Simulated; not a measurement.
## Lattice dynamics of LaSe (Fm-3m)

Task: relax LaSe (Fm-3m), then find its harmonic phonons.

Program: an electronic-structure code. Level of theory: DFT PBEsol, scalar-relativistic, plane waves, PAW; PAW set soft_1. Results are calculated unless marked as measured.

This is a report of a sequence of runs, with most program output left out.

## 1. The structure

Symmetry: Fm-3m, No. 225, cubic system. Conventional cell: a = 6.060 Å, b = 6.060 Å, c = 6.060 Å, α = 90.00°, β = 90.00°, γ = 90.00°. Nearest to La lie 6 Se at 3.03 Å. Se has 6 La at 3.03 Å nearest. Farther neighbours and most contacts between anions are not listed.

## 2. Bringing the structure to rest

Harmonic phonons are second derivatives at a point where the forces vanish, and they are wanted at zero stress, so atoms and cell are relaxed first.

The input, input.yaml:

```yaml
crystal:
  lattice:
    - [0.0, 3.03, 3.03]
    - [3.03, 0.0, 3.03]
    - [3.03, 3.03, 0.0]
  atoms:
    - { symbol: La, position: [0.0, 0.0, 0.0] }
    - { symbol: Se, position: [0.5, 0.5, 0.5] }
kpoints:
  mp_grid: { grid: [12, 12, 12] }
hamiltonian:
  xc: pbesol
  pseudopotentials: { kind: paw, paw: { folder: soft_1 }, xc_functional: pbe }
scf:
  occupations: { method: gaussian, width: 0.1 }
output:
  forces: true
  stress: true
  eigenvalues: true
  write_density: true
  write_potential: true
  elf: true
  volumetric_format: npy
relax:
  adjacent_minimum: "off"
  f_tol: 0.005
  max_steps: 80
  cell: { stress_tol: 0.05 }
```

On the command line:

```
dft run input.yaml --threads 4 --pin off --max-ram 10240MiB --backend cpu --events-out ev --progress --plain --runs-dir out
```

Elapsed: 5.5 s, on 4 threads of Arm Neoverse V2, shared host; peak memory 0.42 GiB.

Step by step:

| step | energy less that of the first step (eV) | largest force component (eV/Å) | pressure (GPa) | volume (Å³) |
| --- | --- | --- | --- | --- |
| 1 | 0.0000 | 0.0000 | -1.50 | 55.64 |
| 2 | 0.0010 | 0.0000 | 1.79 | 53.32 |
| 3 | -0.0054 | 0.0000 | -0.06 | 54.56 |
| 4 | -0.0054 | 0.0000 | 0.00 | 54.51 |
| 5* | -0.0054 | 0.0000 | 0.00 | 54.51 |

Relaxation steps marked * repeat the geometry before them on a plane-wave basis chosen anew for their cell, so energy and pressure can jump there. Relaxation step 2 was tried and not accepted.

Forces are held to the 48 operations that the run works with; a distortion that breaks them can't arise in this run.

| conventional cell, symmetrised | before | after | change |
| --- | --- | --- | --- |
| a (Å) | 6.060 | 6.019 | -0.7 % |
| b (Å) | 6.060 | 6.019 | -0.7 % |
| c (Å) | 6.060 | 6.019 | -0.7 % |
| volume (Å³/atom) | 27.82 | 27.26 | -2.0 % |

Final coordinates:

```
La Se
1.0
     0.00000    3.00944    3.00944
     3.00944    0.00000    3.00944
     3.00944    3.00944    0.00000
La Se
1 1
Direct
  0.00000 0.00000 0.00000
  0.50000 0.50000 0.50000
```

This step gave:

```
pressure          : 0.001776 GPa
volume per atom   : 27.26 Å³
gap on the k-mesh : 0 eV
```

ELF in the ac plane of the conventional cell at fractional y = 0.000, with atoms of La and Se within 0.2 Å of it. It is the smooth field of the valence electrons, not physical close to the nuclei.

Ten even steps from '0' (0.09) to '9' (0.79), each cell a mean:
```
27942796248942894
89821699789841699
87401589998620268
21000234444210012
44310001221001244
99851047875202689
89961389899514898
26972597249724984
05972595028824972
58972498579714996
99961169998403899
77630014553002567
22100012221100112
54100367776510024
99611699999830489
58942798569941797
05952795028942882
```
Columns run along a (6.0 Å), rows up along c (6.0 Å), edges of the conventional cell, whose origin can differ from the input's. Atoms in or near the plane, at fractional coordinates: La at (0.00, 0.00), La at (0.50, 0.50), Se at (0.50, 0.00), Se at (0.00, 0.50).

Electrostatic potential energy in the ac plane of the conventional cell at fractional y = 0.000, with atoms of La and Se within 0.2 Å of it. With pseudopotentials it is smooth inside the atoms' cores, unlike the true potential.

Ten even steps from '_' (-29 eV) to '@' (15 eV), each cell a mean:
```
==__..**%%%%++##@@%%++##%%##==__::
____==##@@@@##++++++++%%@@%%**::__
--++##%%@@@@%%##**##%%@@@@@@%%**==
##%%%%@@@@@@@@%%%%%%@@@@@@@@@@%%##
%%%%@@@@@@@@%%%%##%%%%@@@@@@@@@@%%
**##@@@@@@%%##++====**%%@@@@@@%%##
++++##@@%%##==______::**%%@@%%++++
@@**++%%%%**..__==::__==%%%%##++%%
@@##++%%%%**....**==__==##%%**++@@
%%++**%%%%##::__..____++%%%%##++##
++**%%@@@@%%**::....==##%%@@%%##++
%%%%@@@@@@@@%%##****##%%@@@@@@@@%%
%%%%@@@@@@@@@@%%%%%%%%@@@@@@@@@@%%
**##%%@@@@@@@@%%%%%%@@@@@@@@%%##**
..--**%%@@@@%%**++++##@@@@%%##==..
..__--##%%%%**++##**++##%%%%++____
**....**%%%%++%%@@@@++**%%##--__==
```
Columns run along a (6.0 Å; values clipped at the 3rd and 97th percentile), rows up along c (6.0 Å), edges of the conventional cell, whose origin can differ from the input's. Atoms in or near the plane, at fractional coordinates: La at (0.00, 0.00), La at (0.50, 0.50), Se at (0.50, 0.00), Se at (0.00, 0.50).

Valence density in the ac plane of the conventional cell at fractional y = 0.000, with atoms of La and Se within 0.2 Å of it. It is the smooth field of the valence electrons, not physical close to the nuclei.

Values in e/Å³, 9 rows by 16 columns, each cell a mean:
```
 2  2  1  0  0  0  1  9 14  3  1  0  0  1  1  2
 1  0  0  0  0  0  0  0  1  0  0  0  0  0  0  1
 0  0  0  0  0  0  0  0  0  0  0  0  0  0  0  0
 5  2  1  0  0  0  1  1  2  1  1  0  0  0  1  3
35  6  1  0  0  1  1  2  2  2  1  0  0  1  2 21
 2  1  0  0  0  0  1  1  1  1  1  0  0  0  1  1
 0  0  0  0  0  0  0  0  0  0  0  0  0  0  0  0
 1  1  0  0  0  0  0  1  1  1  0  0  0  0  1  1
 2  2  1  0  0  1  2 16 27  5  1  0  0  1  1  2
```
Columns run along a (6.0 Å), rows up along c (6.0 Å), edges of the conventional cell, whose origin can differ from the input's. Atoms in or near the plane, at fractional coordinates: La at (0.00, 0.00), La at (0.50, 0.50), Se at (0.50, 0.00), Se at (0.00, 0.50).

In this step the volume went from 27.82 to 27.26 Å³/atom.

## 3. Relaxing to small forces for the phonons

Phonons need a cell at rest on their own settings, so the relaxation is repeated with tight tolerances on forces and stress on the k mesh and occupations of the first response run.

input.yaml, the sections that differ from step 2:

```yaml
crystal:
  lattice:
    - [0.0, 3.0094435535, 3.0094435535]
    - [3.0094435535, 0.0, 3.0094435535]
    - [3.0094435535, 3.0094435535, 0.0]
  atoms:
    - { symbol: La, position: [0.0, 0.0, 0.0] }
    - { symbol: Se, position: [0.5, 0.5, 0.5] }
scf:
  occupations: { method: methfessel_paxton, width: 0.2 }
output:
  forces: true
  stress: true
  eigenvalues: true
relax:
  adjacent_minimum: "off"
  f_tol: 0.001
  max_steps: 60
  cell: { stress_tol: 0.01 }
# kpoints, hamiltonian: as in step 2
```

Run time: 4.1 s. Hardware: 4 threads; peak memory 0.41 GiB.

Little changed from the start: no atom moved by 0.005 Å and no cell edge by 0.1 %.

Numbers from this step:

```
pressure        : 8.10e-6 GPa
volume per atom : 27.25 Å³
```

The forces vanish by symmetry and the pressure is 0.000 GPa, within the tolerances set. The cell now holds 27.25 Å³/atom.

## 4. Linear response at the zone centre

The zone centre comes first: it holds the modes that light can see, as far as symmetry allows. No field response is asked, since the mesh shows no gap.

input.yaml, the sections that differ from step 3:

```yaml
crystal:
  lattice:
    - [0.0, 3.0092936932, 3.0092936932]
    - [3.0092936932, 0.0, 3.0092936932]
    - [3.0092936932, 3.0092936932, 0.0]
  atoms:
    - { symbol: La, position: [0.0, 0.0, 0.0] }
    - { symbol: Se, position: [0.5, 0.5, 0.5] }
output:
  eigenvalues: true
phonons:
  method: dfpt
# kpoints, hamiltonian, scf: as in step 3
# relax: removed
```

Elapsed: 14 s, on 4 threads; peak memory 0.91 GiB.

This step gave:

| Property | Result |
| --- | --- |
| sum-rule residual before enforcement | 4.87e-5 eV/Å² |
| point group | m-3m |
| highest optical mode at the zone centre (no LO-TO term) | 187.9 cm⁻¹ |
| lowest optical zone-centre mode | 187.9 cm⁻¹ |

Patterns of degenerate modes are one choice out of their space. The modes at Γ (shares of kinetic energy by element, %):

| mode | frequency (cm⁻¹) | symmetry | La % | Se % |
| --- | --- | --- | --- | --- |
| 1 | 0.0 | acoustic | 64 | 36 |
| 2 | 0.0 | acoustic | 64 | 36 |
| 3 | 0.0 | acoustic | 64 | 36 |
| 4 | 187.9 | T1u | 36 | 64 |
| 5 | 187.9 | T1u | 36 | 64 |
| 6 | 187.9 | T1u | 36 | 64 |

Displacements in mode 5 (187.9 cm⁻¹), the largest set to 1:
```
La1  0.00 -0.31 -0.57
Se2  0.00  0.55  1.00
```

Before it was imposed, the acoustic sum rule was missed by 4.9e-5 eV/Å². Small misses are needed for a sound result but don't prove that mesh and cutoff are converged. The lowest optical mode is real, 188 cm⁻¹.

## 5. Response at finite wavevector

Stability and thermal properties need the whole zone. Linear response on a 4×4×4 q mesh gives force constants as far as a supercell of that size would.

input.yaml, as its differences from that of step 4:

```diff
@@ -19 +19,8 @@
   method: dfpt
+  qmesh: [4, 4, 4]
+  temperatures: { t_max: 1000, t_step: 50 }
+  qpath:
+    path:
+      - [[0.0, 0.0, 0.0], [0.5, 0.0, 0.5], [0.625, 0.25, 0.625]]
+      - [[0.375, 0.375, 0.75], [0.0, 0.0, 0.0], [0.5, 0.5, 0.5], [0.5, 0.25, 0.75], [0.5, 0.0, 0.5]]
+    npoints: 10
```

Wall time 5.9 min (4 threads); peak memory 5.3 GiB.

This step gave:

```yaml
sum_rule_residual_before_enforcement: 4.59e-5 eV/Å²
lowest_frequency_on_the_path: 0 cm⁻¹
highest_frequency_on_the_path_or_at_a_solved_wavevector: 187.9 cm⁻¹
mean_frequency: 125.8 cm⁻¹
debye_temperature_second_moment: 249 K
logarithmic_mean_frequency: 115.9 cm⁻¹
lowest_mode_on_the_q_mesh_acoustic_modes_at_gamma_apart: 43.56 cm⁻¹
zero_point_energy_per_atom: 23.4 meV
heat_capacity_at_300_k: 24.11 J/(mol atoms K)
vibrational_entropy_at_300_k: 40.02 J/(mol atoms K)
edges_of_the_widest_gap_between_branches_on_path_and_mesh: 108.7, 154.9 cm⁻¹
```

Frequencies (cm⁻¹) solved at each irreducible wavevector; negative means imaginary. Frequencies by wavevector, by row:

| q in reciprocal lattice units | star | mode 1 | mode 2 | mode 3 | mode 4 | mode 5 | mode 6 |
| --- | --- | --- | --- | --- | --- | --- | --- |
| 0 0 0 | 1 | 0 | 0 | 0 | 187.9 | 187.9 | 187.9 |
| 0 0 0.25 | 8 | 69.3 | 69.3 | 83.2 | 174.2 | 177.1 | 177.1 |
| 0 0 -0.5 | 4 | 102.1 | 107.8 | 107.8 | 154.9 | 154.9 | 162.2 |
| 0 0.25 0.25 | 6 | 43.6 | 43.6 | 104.6 | 162.2 | 181 | 181 |
| 0 0.25 -0.5 | 24 | 81.8 | 85.5 | 87.7 | 168.4 | 169.4 | 170.2 |
| 0 0.25 -0.25 | 12 | 57.2 | 104.7 | 108.7 | 159.2 | 161.3 | 175.1 |
| 0 -0.5 -0.5 | 3 | 66.6 | 66.6 | 73.5 | 173.8 | 176.5 | 176.5 |
| 0.25 -0.5 -0.25 | 6 | 72 | 72 | 103.1 | 159.7 | 173.5 | 173.5 |

Interpolated from a 4×4×4 q mesh. The phonon branches at the labelled points (cm⁻¹):

| point | branch 1 | branch 2 | branch 3 | branch 4 | branch 5 | branch 6 |
| --- | --- | --- | --- | --- | --- | --- |
| Γ | 0 | 0 | 0 | 188 | 188 | 188 |
| halfway | 44 | 44 | 105 | 162 | 181 | 181 |
| X | 67 | 67 | 74 | 174 | 176 | 176 |
| halfway | 71 | 74 | 75 | 174 | 174 | 174 |
| U | 65 | 88 | 91 | 169 | 170 | 173 |
| jump to K | 65 | 88 | 91 | 169 | 170 | 173 |
| halfway | 48 | 90 | 102 | 166 | 168 | 179 |
| Γ | 0 | 0 | 0 | 188 | 188 | 188 |
| halfway | 69 | 69 | 83 | 174 | 177 | 177 |
| L | 102 | 108 | 108 | 155 | 155 | 162 |
| halfway | 83 | 85 | 108 | 159 | 168 | 168 |
| W | 72 | 72 | 103 | 160 | 174 | 174 |
| halfway | 70 | 73 | 85 | 170 | 174 | 176 |
| X | 67 | 67 | 74 | 174 | 176 | 176 |

The phonon density of states has structure finer than the step of the table below, so its rows give means over 10 cm⁻¹, whole bins alone (the curve runs from 1 to 189 cm⁻¹). Peaks (cm⁻¹: height): 71.0: 0.0734, 105.0: 0.109, 173.0: 0.220.

Tetrahedra on a 20×20×20 mesh, mean over bins of 2 cm-1. Interpolated from a 4×4×4 q mesh. Table of phonon density of states by wavenumber; means over each step:

| wavenumber (cm⁻¹) | phonon density of states (1/cm⁻¹/cell) |
| --- | --- |
| 10 | 3.2e-4 |
| 20 | 0.00151 |
| 30 | 0.00362 |
| 40 | 0.00680 |
| 50 | 0.0119 |
| 60 | 0.0251 |
| 70 | 0.0599 |
| 80 | 0.0503 |
| 90 | 0.0471 |
| 100 | 0.0695 |
| 110 | 0.0240 |
| 120 | 0 |
| 130 | 0 |
| 140 | 0 |
| 150 | 2.3e-4 |
| 160 | 0.0866 |
| 170 | 0.148 |
| 180 | 0.0602 |

The partial phonon density of states has structure finer than the step of the table below, so its rows give means over 10 cm⁻¹, whole bins alone (the curve runs from -10 to 204 cm⁻¹). Peaks (cm⁻¹: height): La 73.3: 0.0439, 104.1: 0.0848, 172.6: 0.0517; Se 70.6: 0.0209, 161.9: 0.118, 172.6: 0.119.

Phonopy on the run's constants, 17x17x17 mesh, Gaussian sigma 2.0 cm-1. Interpolated from a 4×4×4 q mesh. The partial phonon density of states by wavenumber; means over each step; values in 1/cm⁻¹/cell:

| wavenumber (cm⁻¹) | La | Se |
| --- | --- | --- |
| 0 | 3.9e-5 | 2.2e-5 |
| 10 | 2.5e-4 | 1.4e-4 |
| 20 | 0.00115 | 6.5e-4 |
| 30 | 0.00233 | 0.00131 |
| 40 | 0.00446 | 0.00249 |
| 50 | 0.00777 | 0.00426 |
| 60 | 0.0171 | 0.00907 |
| 70 | 0.0391 | 0.0189 |
| 80 | 0.0364 | 0.0139 |
| 90 | 0.0375 | 0.00915 |
| 100 | 0.0611 | 0.00539 |
| 110 | 0.0270 | 5.7e-4 |
| 120 | 1.2e-6 | 0 |
| 130 | 0 | 0 |
| 140 | 0 | 0 |
| 150 | 3.8e-5 | 0.00150 |
| 160 | 0.00579 | 0.0795 |
| 170 | 0.0361 | 0.107 |
| 180 | 0.0219 | 0.0430 |
| 190 | 0.00201 | 0.00367 |

Second derivatives of the energy by pair, one row for each kind of neighbour of each atom listed. Each entry sums the pair over the periodic images of the supercell that the q mesh stands for, and in a polar crystal it holds the long-range dipole part too. Force constants by pair, by row:

| atom | neighbour | distance (Å) | third of the trace (eV/Å²) | along the pair's line (eV/Å²) |
| --- | --- | --- | --- | --- |
| La1 | itself | 0 | 6.347 | – |
| La1 | Se | 3.009 | -0.9828 | -2.613 |
| La1 | La | 4.256 | -0.0114 | -0.0225 |
| La1 | Se | 5.212 | -0.0518 | -0.1282 |
| La1 | La | 6.019 | 0.0907 | 0.2912 |
| La1 | Se | 6.729 | -0.0163 | -0.0575 |
| La1 | La | 7.371 | -0.0062 | -0.028 |
| Se2 | itself | 0 | 6.822 | – |
| Se2 | La | 3.009 | -0.9828 | -2.613 |
| Se2 | Se | 4.256 | 0.0159 | -0.0278 |
| Se2 | La | 5.212 | -0.0518 | -0.1282 |
| Se2 | Se | 6.019 | -0.0689 | -0.3006 |
| Se2 | La | 6.729 | -0.0163 | -0.0575 |
| Se2 | Se | 7.371 | 0.0025 | 0.0069 |

Harmonic thermodynamic functions per atom, from the density of states. Interpolated from a 4×4×4 q mesh. Thermodynamic functions, by row:

| T (K) | F_vib (meV/atom) | S (J/mol-atom/K) | C_V (J/mol-atom/K) |
| --- | --- | --- | --- |
| 0 | 23.4 | 0 | 0 |
| 50 | 22.55 | 5.371 | 10.29 |
| 100 | 17.06 | 15.62 | 18.83 |
| 200 | -7.42 | 30.41 | 23.13 |
| 300 | -44.22 | 40.02 | 24.11 |
| 400 | -89.48 | 47.01 | 24.47 |
| 500 | -141.1 | 52.49 | 24.64 |
| 600 | -197.9 | 56.99 | 24.73 |
| 700 | -259 | 60.8 | 24.79 |
| 800 | -323.8 | 64.12 | 24.82 |
| 900 | -391.8 | 67.04 | 24.85 |
| 1000 | -462.7 | 69.66 | 24.86 |

Harmonic mean-square displacement, third of the trace. Interpolated from a 4×4×4 q mesh. Mean square displacements, by row:

| T (K) | La1 U_eq (Å²) | Se2 U_eq (Å²) |
| --- | --- | --- |
| 0 | 0.00136 | 0.00169 |
| 100 | 0.00288 | 0.00301 |
| 300 | 0.00789 | 0.00777 |
| 600 | 0.01564 | 0.01528 |

Symmetry leaves 8 wavevectors to solve. The lowest mode among them, the acoustic zeros apart, lies at q = (0, 0.25, 0.25) and is real, 43.6 cm⁻¹.

## 6. Isotope substitution

An isotope changes the mass and not the force constants, so no new electronic calculation is needed; the shifts show which modes move this element.

The same force constants with the mass of Se changed from 78.971 to 81.917 u (phonopy, no LO-TO term). Both lists are sorted by frequency; levels can cross, so a row need not hold one and the same mode. Modes under 3 cm⁻¹ are left out. Isotope shifts, by row:

| q | rank | natural mass (cm⁻¹) | changed mass (cm⁻¹) |
| --- | --- | --- | --- |
| 0 0 0 | 4 | 187.9 | 185.7 |
| 0 0 0 | 5 | 187.9 | 185.7 |
| 0 0 0 | 6 | 187.9 | 185.7 |
| 0 0 0.25 | 1 | 69.27 | 68.91 |
| 0 0 0.25 | 2 | 69.27 | 68.91 |
| 0 0 0.25 | 3 | 83.24 | 82.84 |
| 0 0 0.25 | 4 | 174.2 | 171.8 |
| 0 0 0.25 | 5 | 177.1 | 174.8 |
| 0 0 0.25 | 6 | 177.1 | 174.8 |
| 0 0 -0.5 | 1 | 102.1 | 102.1 |
| 0 0 -0.5 | 2 | 107.8 | 107.8 |
| 0 0 -0.5 | 3 | 107.8 | 107.8 |
| 0 0 -0.5 | 4 | 154.9 | 152.1 |
| 0 0 -0.5 | 5 | 154.9 | 152.1 |
| 0 0 -0.5 | 6 | 162.2 | 159.3 |
| 0 0.25 0.25 | 1 | 43.56 | 43.26 |
| 0 0.25 0.25 | 2 | 43.56 | 43.26 |
| 0 0.25 0.25 | 3 | 104.6 | 104.6 |
| 0 0.25 0.25 | 4 | 162.2 | 159.3 |
| 0 0.25 0.25 | 5 | 181 | 178.9 |
| 0 0.25 0.25 | 6 | 181 | 178.9 |

A mode of this element alone would shift by -1.81 %. The highest zone-centre frequency without the field goes from 187.9 to 185.7 cm⁻¹ (-1.1 %). The product of the frequency ratios over all optical modes at Γ is 0.966; the product rule, (m/m′)^(3k/2) (M′/M)^(3/2) with k = 1 such atoms and M the mass of the cell, gives 0.966.

## 7. Summary of results

* space group after relaxation (within 0.01 Å): Fm-3m
* volume per atom: 27.3 Å³
* electronic character: no gap on this mesh
* highest optical mode at the zone centre (no LO-TO term): 188 cm⁻¹
* lowest optical zone-centre mode: 188 cm⁻¹
* lowest mode on the q mesh (acoustic modes at Γ apart): 43.6 cm⁻¹
* highest frequency on the path or at a solved wavevector: 188 cm⁻¹
* zero-point energy per atom: 23.4 meV
* heat capacity at 300 K: 24.1 J/(mol atoms K)
* vibrational entropy at 300 K: 40.0 J/(mol atoms K)
* Debye temperature (second moment): 249 K
* imaginary modes on the 4×4×4 q mesh: none

**Reading.** The structure is a minimum as far as tested: no mode is imaginary at the 8 irreducible wavevectors of the 4×4×4 mesh, and the softest away from the acoustic zeros lies at 44 cm⁻¹. The optical modes at Γ form one degenerate level at 188 cm⁻¹. On the path and the mesh, the widest gap between branches runs from 109 to 155 cm⁻¹. With no gap, or one that is small against the smearing, the frequencies hang on the k mesh and the smearing, most of all near Kohn anomalies. The phonon runs are without spin polarisation, although the cell has an odd electron count. Spin-orbit coupling is left out, which can matter for the heavy elements here. The PAW files were made for PBE and serve the other functionals too. These are harmonic frequencies at zero temperature: anharmonic shifts, linewidths and thermal expansion are left out.

[Logs are printed without paths, hosts, clocks, repeated set-up lines and the standing remarks that a program may print on its own settings, such as how far it seeks lower states.]

[Hosts, paths, dates, database ids (printed as entryN), source tags and the programs' standing remarks are cut or masked in the printed files.]
